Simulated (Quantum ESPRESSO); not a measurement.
# Grüneisen parameters and expansion of CaF2 (Fm-3m), part 2 of 8

Wanted: mode Grüneisen parameters of CaF2 and a free-energy fit over volumes.

Experimental results on record:
- heat capacity C_P per formula unit 68.7 J/mol/K near room temperature (given in “High-Throughput Prediction of Finite-Temperature Properties using the Quasi-Harmonic Approximation”, 2016, arXiv:1603.06924)

Quantum ESPRESSO 7.5; DFT LDA, scalar-relativistic, plane waves, GBRV ultrasoft pseudopotentials.

So far. Step 2 (A first coarse run): The start is under -6.4 GPa at this level and looks like an insulator or semiconductor on this mesh.

### 3. Relaxation

The vibrations must be taken about the equilibrium of this functional, not about the starting cell, so the structure is relaxed.

Input file relax.in:

```
&control
   calculation = 'vc-relax'
   prefix = 'x'
   outdir = './tmp'
   pseudo_dir = './pseudo'
   tprnfor = .true.
   tstress = .true.
   forc_conv_thr = 2.0d-05
   etot_conv_thr = 1.0d-07
   nstep = 40
/
&system
   ibrav = 0
   nat = 3
   ntyp = 2
   ecutwfc = 45.0
   ecutrho = 270.0
   occupations = 'fixed'
   nbnd = 14
/
&electrons
   conv_thr = 1.0d-11
   mixing_beta = 0.7
   electron_maxstep = 100
/
&ions
/
&cell
   press_conv_thr = 0.1
/
ATOMIC_SPECIES
 Ca     40.0780  Ca.upf
 F      18.9984  F.upf
CELL_PARAMETERS angstrom
     0.000000000    2.731000000    2.731000000
     2.731000000    0.000000000    2.731000000
     2.731000000    2.731000000    0.000000000
ATOMIC_POSITIONS crystal
 Ca     0.000000000   0.000000000   0.000000000
 F      0.250000000   0.250000000   0.250000000
 F      0.750000000   0.750000000   0.750000000
K_POINTS automatic
 8 8 8 0 0 0
```

The run is started by

```console
> OMP_NUM_THREADS=1 mpirun -n 8 pw.x -nk 8 -in relax.in > relax.out
```

The program printed:

```text
[banner, memory and clock lines left out]
Program PWSCF v.7.5

     Message from routine setup:
     using ibrav=0 with symmetry is DISCOURAGED, use correct ibrav instead

     G-vector sticks info

     bravais-lattice index     =            0
     lattice parameter (alat)  =       7.2985  a.u.
     unit-cell volume          =     274.9107 (a.u.)^3
     number of atoms/cell      =            3
     number of atomic types    =            2
     number of electrons       =        24.00
     number of Kohn-Sham states=           14
     kinetic-energy cutoff     =      45.0000  Ry
     charge density cutoff     =     270.0000  Ry
     scf convergence threshold =      1.0E-11
     mixing beta               =       0.7000
     number of iterations used =            8  plain     mixing
     energy convergence thresh.=      1.0E-07
     force convergence thresh. =      2.0E-05
     press convergence thresh. =      1.0E-01
     Exchange-correlation=  SLA  PZ   NOGX NOGC
                           (   1   1   0   0   0   0   0)
     nstep                     =           40

     celldm(1)=   7.298533  celldm(2)=   0.000000  celldm(3)=   0.000000
     celldm(4)=   0.000000  celldm(5)=   0.000000  celldm(6)=   0.000000

     crystal axes: (cart. coord. in units of alat)
               a(1) = (   0.000000   0.707107   0.707107 )
               a(2) = (   0.707107   0.000000   0.707107 )
               a(3) = (   0.707107   0.707107   0.000000 )

     reciprocal axes: (cart. coord. in units 2 pi/alat)
               b(1) = ( -0.707107  0.707107  0.707107 )
               b(2) = (  0.707107 -0.707107  0.707107 )
               b(3) = (  0.707107  0.707107 -0.707107 )

     PseudoPot. # 1 for Ca read from file:
     ./pseudo/Ca.upf
     Pseudo is Ultrasoft + core correction, Zval = 10.0
     Using radial grid of  845 points,  6 beta functions with:
                l(1) =   0
                l(2) =   0
                l(3) =   1
                l(4) =   1
                l(5) =   2
                l(6) =   2
     Q(r) pseudized with  8 coefficients,  rinner =    1.500   1.500   1.500
                                                       1.500   1.500

     PseudoPot. # 2 for F  read from file:
     ./pseudo/F.upf
     Pseudo is Ultrasoft, Zval =  7.0
     Using radial grid of  799 points,  4 beta functions with:
                l(1) =   0
                l(2) =   0
                l(3) =   1
                l(4) =   1
     Q(r) pseudized with  8 coefficients,  rinner =    0.950   0.950   0.950

     atomic species   valence    mass     pseudopotential
     Ca               10.00    40.07800     Ca( 1.00)
     F                 7.00    18.99840     F ( 1.00)

     48 Sym. Ops., with inversion, found

   Cartesian axes

     site n.     atom                  positions (alat units)
         1        Ca     tau(   1) = (   0.0000000   0.0000000   0.0000000  )
         2        F      tau(   2) = (   0.3535534   0.3535534   0.3535534  )
         3        F      tau(   3) = (   1.0606602   1.0606602   1.0606602  )

     number of k points=    29
                       cart. coord. in units 2pi/alat
        k(    1) = (   0.0000000   0.0000000   0.0000000), wk =   0.0039062
        k(    2) = (   0.0883883   0.0883883  -0.0883883), wk =   0.0312500
        k(    3) = (   0.1767767   0.1767767  -0.1767767), wk =   0.0312500
        k(    4) = (   0.2651650   0.2651650  -0.2651650), wk =   0.0312500
        k(    5) = (  -0.3535534  -0.3535534   0.3535534), wk =   0.0156250
        k(    6) = (   0.1767767   0.0000000   0.0000000), wk =   0.0234375
        k(    7) = (   0.2651650   0.0883883  -0.0883883), wk =   0.0937500
        k(    8) = (   0.3535534   0.1767767  -0.1767767), wk =   0.0937500
        k(    9) = (  -0.2651650  -0.4419417   0.4419417), wk =   0.0937500
        k(   10) = (  -0.1767767  -0.3535534   0.3535534), wk =   0.0937500
        k(   11) = (  -0.0883883  -0.2651650   0.2651650), wk =   0.0937500
        k(   12) = (   0.0000000  -0.1767767   0.1767767), wk =   0.0468750
        k(   13) = (   0.3535534   0.0000000   0.0000000), wk =   0.0234375
        k(   14) = (   0.4419417   0.0883883  -0.0883883), wk =   0.0937500
        k(   15) = (  -0.1767767  -0.5303301   0.5303301), wk =   0.0937500
        k(   16) = (  -0.0883883  -0.4419417   0.4419417), wk =   0.0937500
[...]
Dense  grid:    20539 G-vectors     FFT dimensions: (  40,  40,  40)

     Smooth grid:    11191 G-vectors     FFT dimensions: (  32,  32,  32)

     Check: negative core charge=   -0.000002

     Initial potential from superposition of free atoms

     starting charge      23.9953, renormalised to      24.0000
     Starting wfcs are   18 randomized atomic wfcs

     per-process dynamical memory:    23.3 Mb

     Self-consistent Calculation

     iteration #  1     ecut=    45.00 Ry     beta= 0.70
     Davidson diagonalization with overlap
     ethr =  1.00E-02,  avg # of iterations =  2.0

     total energy              =    -172.45014173 Ry
     estimated scf accuracy    <       0.30782047 Ry

     iteration #  2     ecut=    45.00 Ry     beta= 0.70
     Davidson diagonalization with overlap
     ethr =  1.28E-03,  avg # of iterations =  3.0

     total energy              =    -172.51589051 Ry
     estimated scf accuracy    <       0.36631854 Ry

     iteration #  3     ecut=    45.00 Ry     beta= 0.70
     Davidson diagonalization with overlap
     ethr =  1.28E-03,  avg # of iterations =  2.0

     total energy              =    -172.58824951 Ry
     estimated scf accuracy    <       0.00154855 Ry

     iteration #  4     ecut=    45.00 Ry     beta= 0.70
     Davidson diagonalization with overlap
     ethr =  6.45E-06,  avg # of iterations =  5.7

     total energy              =    -172.58931974 Ry
     estimated scf accuracy    <       0.00223909 Ry

     iteration #  5     ecut=    45.00 Ry     beta= 0.70
     Davidson diagonalization with overlap
     ethr =  6.45E-06,  avg # of iterations =  2.0

     total energy              =    -172.58969270 Ry
     estimated scf accuracy    <       0.00002427 Ry

     iteration #  6     ecut=    45.00 Ry     beta= 0.70
     Davidson diagonalization with overlap
     ethr =  1.01E-07,  avg # of iterations =  4.5

     total energy              =    -172.58970838 Ry
     estimated scf accuracy    <       0.00000468 Ry

     iteration #  7     ecut=    45.00 Ry     beta= 0.70
     Davidson diagonalization with overlap
     ethr =  1.95E-08,  avg # of iterations =  2.0

     total energy              =    -172.58970926 Ry
     estimated scf accuracy    <       0.00000007 Ry

[...]
./pseudo/F.upf
     Pseudo is Ultrasoft, Zval =  7.0
     Using radial grid of  799 points,  4 beta functions with:
                l(1) =   0
                l(2) =   0
                l(3) =   1
                l(4) =   1
     Q(r) pseudized with  8 coefficients,  rinner =    0.950   0.950   0.950

     atomic species   valence    mass     pseudopotential
     Ca               10.00    40.07800     Ca( 1.00)
     F                 7.00    18.99840     F ( 1.00)

     48 Sym. Ops., with inversion, found

   Cartesian axes

     site n.     atom                  positions (alat units)
         1        Ca     tau(   1) = (  -0.0000000   0.0000000   0.0000000  )
         2        F      tau(   2) = (   0.3447541   0.3447541   0.3447541  )
         3        F      tau(   3) = (   1.0342623   1.0342623   1.0342623  )

     number of k points=    29
                       cart. coord. in units 2pi/alat
[...]
k(   22) = (   0.3625773   0.1812886   0.0000000), wk =   0.0937500
        k(   23) = (  -0.2719330  -0.4532216   0.6345102), wk =   0.1875000
        k(   24) = (  -0.1812886  -0.3625773   0.5438659), wk =   0.0937500
        k(   25) = (  -0.1812886  -0.5438659   0.7251546), wk =   0.0937500
        k(   26) = (  -0.0906443  -0.4532216   0.6345102), wk =   0.1875000
        k(   27) = (  -0.0000000  -0.3625773   0.5438659), wk =   0.0937500
        k(   28) = (  -0.7251546   0.1812886  -0.0000000), wk =   0.0468750
        k(   29) = (  -0.7251546   0.3625773  -0.0000000), wk =   0.0234375

     Dense  grid:    19195 G-vectors     FFT dimensions: (  40,  40,  40)

     Smooth grid:    10417 G-vectors     FFT dimensions: (  32,  32,  32)

     Check: negative core charge=   -0.000002

     Initial potential from superposition of free atoms

     starting charge      23.9953, renormalised to      24.0000
     Starting wfcs are   18 randomized atomic wfcs

     per-process dynamical memory:    32.2 Mb

     Self-consistent Calculation

[...]
c_bands:  1 eigenvalues not converged
[...]
total energy              =    -172.59437204 Ry
[...]
iteration #  8     ecut=    45.00 Ry     beta= 0.70
     Davidson diagonalization with overlap
     ethr =  7.83E-10,  avg # of iterations =  3.9

     total energy              =    -172.59437212 Ry
     estimated scf accuracy    <          6.4E-09 Ry

     iteration #  9     ecut=    45.00 Ry     beta= 0.70
     Davidson diagonalization with overlap
     ethr =  2.65E-11,  avg # of iterations =  3.1

     total energy              =    -172.59437212 Ry
     estimated scf accuracy    <          1.8E-09 Ry

     iteration # 10     ecut=    45.00 Ry     beta= 0.70
     Davidson diagonalization with overlap
     ethr =  7.42E-12,  avg # of iterations =  1.8

     total energy              =    -172.59437212 Ry
     estimated scf accuracy    <          4.7E-10 Ry

     iteration # 11     ecut=    45.00 Ry     beta= 0.70
     Davidson diagonalization with overlap
     ethr =  1.95E-12,  avg # of iterations =  2.6

     total energy              =    -172.59437212 Ry
     estimated scf accuracy    <          1.4E-11 Ry

     iteration # 12     ecut=    45.00 Ry     beta= 0.70
     Davidson diagonalization with overlap
     ethr =  1.00E-13,  avg # of iterations =  1.8

     total energy              =    -172.59437212 Ry
     estimated scf accuracy    <          8.4E-12 Ry

     iteration # 13     ecut=    45.00 Ry     beta= 0.70
     Davidson diagonalization with overlap
     ethr =  1.00E-13,  avg # of iterations =  2.0

     total energy              =    -172.59437212 Ry
     estimated scf accuracy    <          4.8E-13 Ry

     iteration # 14     ecut=    45.00 Ry     beta= 0.70
     Davidson diagonalization with overlap
     ethr =  1.00E-13,  avg # of iterations =  1.0

     total energy              =    -172.59437212 Ry
     estimated scf accuracy    <          3.3E-13 Ry

     iteration # 15     ecut=    45.00 Ry     beta= 0.70
     Davidson diagonalization with overlap
     ethr =  1.00E-13,  avg # of iterations =  1.0

     End of self-consistent calculation

          k = 0.0000 0.0000 0.0000 (  1291 PWs)   bands (ev):

[...]
k = 0.0906 0.0906-0.0906 (  1303 PWs)   bands (ev):

[...]
k = 0.1813 0.1813-0.1813 (  1314 PWs)   bands (ev):

[...]
k = 0.2719 0.2719-0.2719 (  1299 PWs)   bands (ev):

[...]
k = 0.1813 0.0000-0.0000 (  1307 PWs)   bands (ev):

[...]
k = 0.2719 0.0906-0.0906 (  1315 PWs)   bands (ev):

[...]
k = 0.3626 0.1813-0.1813 (  1306 PWs)   bands (ev):

[...]
k = 0.3626 0.0000-0.0000 (  1299 PWs)   bands (ev):

[...]
k = 0.4532 0.0906-0.0906 (  1299 PWs)   bands (ev):

[...]
k = 0.5439-0.0000 0.0000 (  1298 PWs)   bands (ev):

[...]
k =-0.0906-0.6345 0.6345 (  1299 PWs)   bands (ev):

[...]
k =-0.0000-0.5439 0.5439 (  1296 PWs)   bands (ev):

[...]
k =-0.7252-0.0000 0.0000 (  1298 PWs)   bands (ev):

[...]
k = 0.3626 0.1813 0.0000 (  1307 PWs)   bands (ev):

   -31.4215 -16.2519 -15.4323 -12.7107 -12.6268 -12.2320   1.4805   1.7600
[...]
k =-0.2719-0.4532 0.6345 (  1299 PWs)   bands (ev):

   -31.4056 -16.2234 -15.6890 -12.7357 -12.5091 -12.1527   1.4977   1.6727
[...]
k =-0.1813-0.3626 0.5439 (  1286 PWs)   bands (ev):

   -31.3990 -16.1498 -15.8595 -12.7468 -12.4495 -12.1257   1.5033   1.5800
[...]
k =-0.1813-0.5439 0.7252 (  1289 PWs)   bands (ev):

   -31.3991 -16.3360 -15.6088 -12.7768 -12.6111 -11.9999   1.1271   1.6485
     1.9829   3.0874   3.2668   3.3884  12.1210  13.7803

          k =-0.0906-0.4532 0.6345 (  1294 PWs)   bands (ev):

   -31.3925 -16.2102 -15.8606 -12.7867 -12.4225 -12.0726   1.1095   1.5559
     2.2513   2.8156   3.3341   3.4963  12.1447  13.7233

          k =-0.0000-0.3626 0.5439 (  1296 PWs)   bands (ev):

   -31.3952 -16.0951 -15.9639 -12.7677 -12.2747 -12.2424   1.3072   1.4906
     2.4754   2.5079   3.2225   3.4805  12.2513  13.5830

          k =-0.7252 0.1813-0.0000 (  1298 PWs)   bands (ev):

   -31.3899 -16.3681 -15.6783 -12.8055 -12.6072 -11.9027   0.8109   1.7252
     2.1002   3.0618   3.3248   3.6604  11.9382  13.6821

          k =-0.7252 0.3626-0.0000 (  1316 PWs)   bands (ev):

   -31.3898 -16.0578 -16.0578 -12.8078 -12.2188 -12.2188   1.1793   1.3365
     2.5594   2.5594   3.3800   3.6010  12.1394  13.7245

     highest occupied, lowest unoccupied level (ev):     3.7048   11.0605

!    total energy              =    -172.59437212 Ry
     estimated scf accuracy    <          1.1E-15 Ry

     The total energy is the sum of the following terms:
     one-electron contribution =     -63.58616217 Ry
     hartree contribution      =      44.42204731 Ry
     xc contribution           =     -30.31414242 Ry
     ewald contribution        =    -123.11611484 Ry

     convergence has been achieved in  15 iterations

     Forces acting on atoms (cartesian axes, Ry/au):

     atom    1 type  1   force =     0.00000000   -0.00000000   -0.00000000
     atom    2 type  2   force =     0.00000000   -0.00000000    0.00000000
     atom    3 type  2   force =     0.00000000    0.00000000   -0.00000000

     Total force =     0.000000     Total SCF correction =     0.000000

     Computing stress (Cartesian axis) and pressure

          total   stress  (Ry/bohr**3)                   (kbar)     P=       -0.09
  -0.00000061   0.00000000  -0.00000000           -0.09        0.00       -0.00
   0.00000000  -0.00000061   0.00000000            0.00       -0.09        0.00
   0.00000000  -0.00000000  -0.00000061            0.00       -0.00       -0.09

     XML data file, charge density, pseudopotentials, collected wavefunctions
```

Run time: 9.4 s. Hardware: 8 MPI ranks of Arm Neoverse V1, shared host.

Relaxation path:

```tsv
step	energy less that of the first step (eV)	largest force (eV/Å)	volume (Å³)
1	0.0000	0.0000	40.74
2	-0.0433	0.0000	39.41
3	-0.0634	0.0000	37.54
4	-0.0639	0.0000	37.79
5	-0.0639	0.0000	37.77
6	-0.0639	0.0000	37.77
7	-0.0634	0.0000	37.77
```

```tsv
conventional cell, symmetrised	before	after	change
a (Å)	5.462	5.326	-2.5 %
b (Å)	5.462	5.326	-2.5 %
c (Å)	5.462	5.326	-2.5 %
volume (Å³/atom)	13.58	12.59	-7.3 %
```

Final coordinates:

```xyz
3
Lattice="0.0000 2.6630 2.6630 2.6630 0.0000 2.6630 2.6630 2.6630 0.0000" Properties=species:S:1:pos:R:3 pbc="T T T"
Ca    0.0000    0.0000    0.0000
F     1.3315    1.3315    1.3315
F     3.9945    3.9945    3.9945
```

This step gave:

```yaml
volume_per_atom: 12.59 Å³
pressure: -0.009 GPa
gap_on_the_k_mesh: 7.356 eV
```

After the last step pw.x solved the final cell once more on a basis chosen for it, which moves the energy without moving the atoms.

(Part 2 of 8 ends here.)

[Logs are printed without paths, hosts, clocks, repeated set-up lines and the standing remarks that a program may print on its own settings, such as how far it seeks lower states.]

[Hosts, paths, dates, database ids (printed as entryN), source tags and the programs' standing remarks are cut or masked in the printed files.]

[A step with changed settings may run another functional than the one named; its input shows which.]

[Of the runs on displaced cells, only some may be shown.]
